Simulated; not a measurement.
# EuP3: parallel and opposed starts, part 2 of 2

A self-consistent run ends on one state, which hangs on the start. Several orders of EuP3 are therefore started and their energies compared.

Plane-wave spin-polarised DFT; first run at LDA with U = 7.8 eV on Eu f; each input names its own settings.

So far. Step 2 (Order 1, typed as ferro ++): The run ends ferromagnetic, with moments up to 6.87 μB. Step 3 (Run 2 (antiferro +−)): The run ends antiferromagnetic, with moments up to 6.87 μB, 0.682 meV an atom above the first run in free energy.

### Step 5. Run 4 (antiferro q=(1/2,1/2,1/2) +−+−)

Level of this step: LDA with U = 7.8 eV on Eu f; plane-wave spin-polarised DFT, collinear, default PAW files, self-consistent single point.

The density is converged from the given moments; the state reached depends on that start.

The cell is doubled to 16 atoms to hold this order.

The input, input.yaml:

```yaml
crystal:
  lattice:
    - [8.9561876954, -7.24058602, 0.0]
    - [8.9561876954, 0.0, 0.0]
    - [2.3120778636, -3.62029301, 5.1374208114]
  atoms:
    - { symbol: Eu, position: [0.926377945, 0.83700755, 0.14724411], spin: 7.0 }
    - { symbol: Eu, position: [0.426377945, 0.83700755, 0.14724411], spin: -7.0 }
    - { symbol: Eu, position: [0.573622055, 0.16299245, 0.85275589], spin: 7.0 }
    - { symbol: Eu, position: [0.073622055, 0.16299245, 0.85275589], spin: -7.0 }
    - { symbol: P, position: [0.91609561, 0.10184328, 0.68387863] }
    - { symbol: P, position: [0.41609561, 0.10184328, 0.68387863] }
    - { symbol: P, position: [0.40002576, 0.61791313, 0.68387863] }
    - { symbol: P, position: [0.90002576, 0.61791313, 0.68387863] }
    - { symbol: P, position: [0.58390439, 0.89815672, 0.31612137] }
    - { symbol: P, position: [0.08390439, 0.89815672, 0.31612137] }
    - { symbol: P, position: [0.09997424, 0.38208687, 0.31612137] }
    - { symbol: P, position: [0.59997424, 0.38208687, 0.31612137] }
    - { symbol: P, position: [0.65080169, 0.49282662, 0.69839662] }
    - { symbol: P, position: [0.15080169, 0.49282662, 0.69839662] }
    - { symbol: P, position: [0.84919831, 0.50717338, 0.30160338] }
    - { symbol: P, position: [0.34919831, 0.50717338, 0.30160338] }
magnetization:
  spin_polarized: true
kpoints:
  mp_grid: { grid: [9, 9, 9] }
hamiltonian:
  xc: lda
  hubbard:
    sites: [{ species: Eu, l: f, u_eff: 7.8 }]
    projectors: ortho-atomic
scf:
  occupations: { method: fermi_dirac, width: 0.1 }
checkpoint:
  write: ground.run
  compress: false
  write_wavefunctions: false
  write_every: 100000
```

Run with:

```
> dft run input.yaml --threads 4 --pin off --max-ram 8192MiB --backend cpu --events-out ev --progress --plain --runs-dir out
```

Numbers of over 12 decimals in the logs are rounded to 6 here.

Log:

```text
[...]
Crystal: 16 atoms, lattice volume = 333.152 Å³
Basis set: ecut = 420 eV, 6521 PW (Γ)
Bands: 94, of which v1, the nominal top of the filled ones, is band 64 counted from 1 (63 counted from 0)
Symmetry: 4 space group operations
[...]
k-points: 205 of 729
[...]
Starting moments: Σ|m| = 28 μB on 4 of 16 sites
[...]
Free energy (F): -42984.300046 eV
[...]
Internal energy: -42984.249580 eV  (E = F + TS)
E sigma→0 (E₀):  -42984.274813 eV
Entropy (-TS):   -0.050467 eV (-3.154 meV/atom)
Fermi energy:    9.915991 eV
[...]
Occupation matrices written to <dir>
[key lines of the parts left out:]
SCF converged after 15 iterations
Magnetization: 0.0000 μB (64.0000 up, 64.0000 down)
```

Wall time 4.8 min (4 threads of Arm Neoverse V1, shared host); peak memory 7.5 GiB.

The run ends antiferromagnetic, with moments up to 6.87 μB, 0.138 meV an atom below the first run in free energy.

### Step 6. Start 5: antiferro q=(1/2,1/2,0) +−+−

The cell is doubled to 16 atoms to hold this order.

This run holds the same structure in another cell (c 6.697 → 5.575 Å, α 69.8 → 112.9°, β 52.5 → 107.6°).

The input, input.yaml:

```yaml
crystal:
  lattice:
    - [8.9561876954, -7.24058602, 0.0]
    - [8.9561876954, 0.0, 0.0]
    - [-2.1660159841, 0.0, 5.1374208114]
  atoms:
    - { symbol: Eu, position: [0.0, 0.83700755, 0.14724411], spin: 7.0 }
    - { symbol: Eu, position: [0.5, 0.83700755, 0.14724411], spin: -7.0 }
    - { symbol: Eu, position: [0.0, 0.16299245, 0.85275589], spin: 7.0 }
    - { symbol: Eu, position: [0.5, 0.16299245, 0.85275589], spin: -7.0 }
    - { symbol: P, position: [0.258034925, 0.10184328, 0.68387863] }
    - { symbol: P, position: [0.758034925, 0.10184328, 0.68387863] }
    - { symbol: P, position: [0.741965075, 0.61791313, 0.68387863] }
    - { symbol: P, position: [0.241965075, 0.61791313, 0.68387863] }
    - { symbol: P, position: [0.741965075, 0.89815672, 0.31612137] }
    - { symbol: P, position: [0.241965075, 0.89815672, 0.31612137] }
    - { symbol: P, position: [0.258034925, 0.38208687, 0.31612137] }
    - { symbol: P, position: [0.758034925, 0.38208687, 0.31612137] }
    - { symbol: P, position: [0.0, 0.49282662, 0.69839662] }
    - { symbol: P, position: [0.5, 0.49282662, 0.69839662] }
    - { symbol: P, position: [0.0, 0.50717338, 0.30160338] }
    - { symbol: P, position: [0.5, 0.50717338, 0.30160338] }
magnetization:
  spin_polarized: true
kpoints:
  mp_grid: { grid: [4, 8, 10] }
hamiltonian:
  xc: lda
  hubbard:
    sites: [{ species: Eu, l: f, u_eff: 7.8 }]
    projectors: ortho-atomic
scf:
  occupations: { method: fermi_dirac, width: 0.1 }
checkpoint:
  write: ground.run
  compress: false
  write_wavefunctions: false
  write_every: 100000
```

Log:

```text
Engine: dft, aarch64-unknown-linux-gnu
Pseudopotentials: kind: paw
Pseudopotential: Eu, paw, valence charge 17, recommended cutoff 420 eV (normal), Eu.paw
Pseudopotential: P, paw, valence charge 5, recommended cutoff 420 eV (normal), P.paw
Functional definition: SPW92
  exchange = slater_x
  correlation = pw_c
Crystal: 16 atoms, lattice volume = 333.152 Å³
Basis set: ecut = 420 eV, 6509 PW (Γ)
Bands: 100, of which v1, the nominal top of the filled ones, is band 64 counted from 1 (63 counted from 0)
Symmetry: 4 space group operations
[...]
iteration 1: the SCF starts in the orbital order of the open f shells that the search before it chose, by its bands or by converging an SCF in each of two, with that order's moments; no other order was found more than 0.2 meV higher (one found slightly lower counts as degenerate)
preconditioner: auto → Kerker (q_TF=auto, 2.326 Å⁻¹)  [metal: Δε(μ)=0.018 eV  Ē_g=11.403 eV  σ=0.100 eV  W_gap=0.05  n_scr=74 (ndim 8)  ℏωp=22.3 eV  f_vac=0.000  D(μ)=1.48/eV (n_scr^D=4)]
spin=Collinear: Kerker preconditioning applied to the charge; magnetization (m = ρ↑ − ρ↓) channel mixes plain (no charge-response kernel on spin).
```

The job ended after 6.5 min (4 threads; peak memory 5.3 GiB).

The run was cut off at its time limit.

### Step 7. Ranking

Lowest of the starts tried; no proof of the ground state. Ranking, by row:

```csv
typed order,final state,order kept,energy over the lowest (meV an atom),energy (meV a magnetic atom),largest moment (μB),net moment (μB a cell),atoms
"antiferro q=(1/2,1/2,1/2) +-+-",antiferromagnetic,yes,0,0,6.874,0,16
ferro ++,ferromagnetic,yes,0.138,0.552,6.87,14.02,8
antiferro +-,antiferromagnetic,yes,0.82,3.28,6.87,0,8
```

### Step 8. Summary of results

```
lowest state found                : antiferromagnetic (typed antiferro q=(1/2,1/2,1/2) +−+−)
largest site moment in that state : 6.87 μB
net moment a cell in that state   : 0 μB
next state                        : ferromagnetic, 0.552 meV a magnetic atom higher
```

**Reading.** Of the runs that finished, the antiferromagnetic state from the start «antiferro q=(1/2,1/2,1/2) +−+−» lies lowest, with moments up to 6.87 μB, 0.55 meV a magnetic atom below the next, a ferromagnetic state. The two lowest states lie so close that the mesh, the functional or spin–orbit coupling could swap them. The moments on Eu change by no more than 1 % between the orders, so they keep their size. Not in the ranking, since the run did not finish: «antiferro q=(0,1/2,0) +−+−» and «antiferro q=(1/2,1/2,0) +−+−».

What this leaves open: The k meshes of the cells are not all equivalent, which blurs small differences. Only free energies at a smearing of 0.1 eV are compared; with states at the Fermi level the differences shift at zero width. Only 3 distinct end states were reached, which is no proof of the ground state: further patterns and wavevectors are not in the ranking. The cell is a computed entry of a database, at its computed volume; whether it is the phase that this substance takes at low temperature was not checked, so the results belong to this structure alone. The 4f shell is half filled, so it carries no orbital moment to first order.

[Logs and program files are shortened in this print: banners, set-up blocks, solver, clock and traceback lines can be left out without a mark of their own.]

[Logs are printed without paths, hosts, clocks, repeated set-up lines and the standing remarks that a program may print on its own settings, such as how far it seeks lower states.]

[Hosts, paths, dates, database ids (printed as entryN), source tags and the programs' standing remarks are cut or masked in the printed files.]

[Where a cell is said to come from a database of computed structures, the database is the Materials Project.]
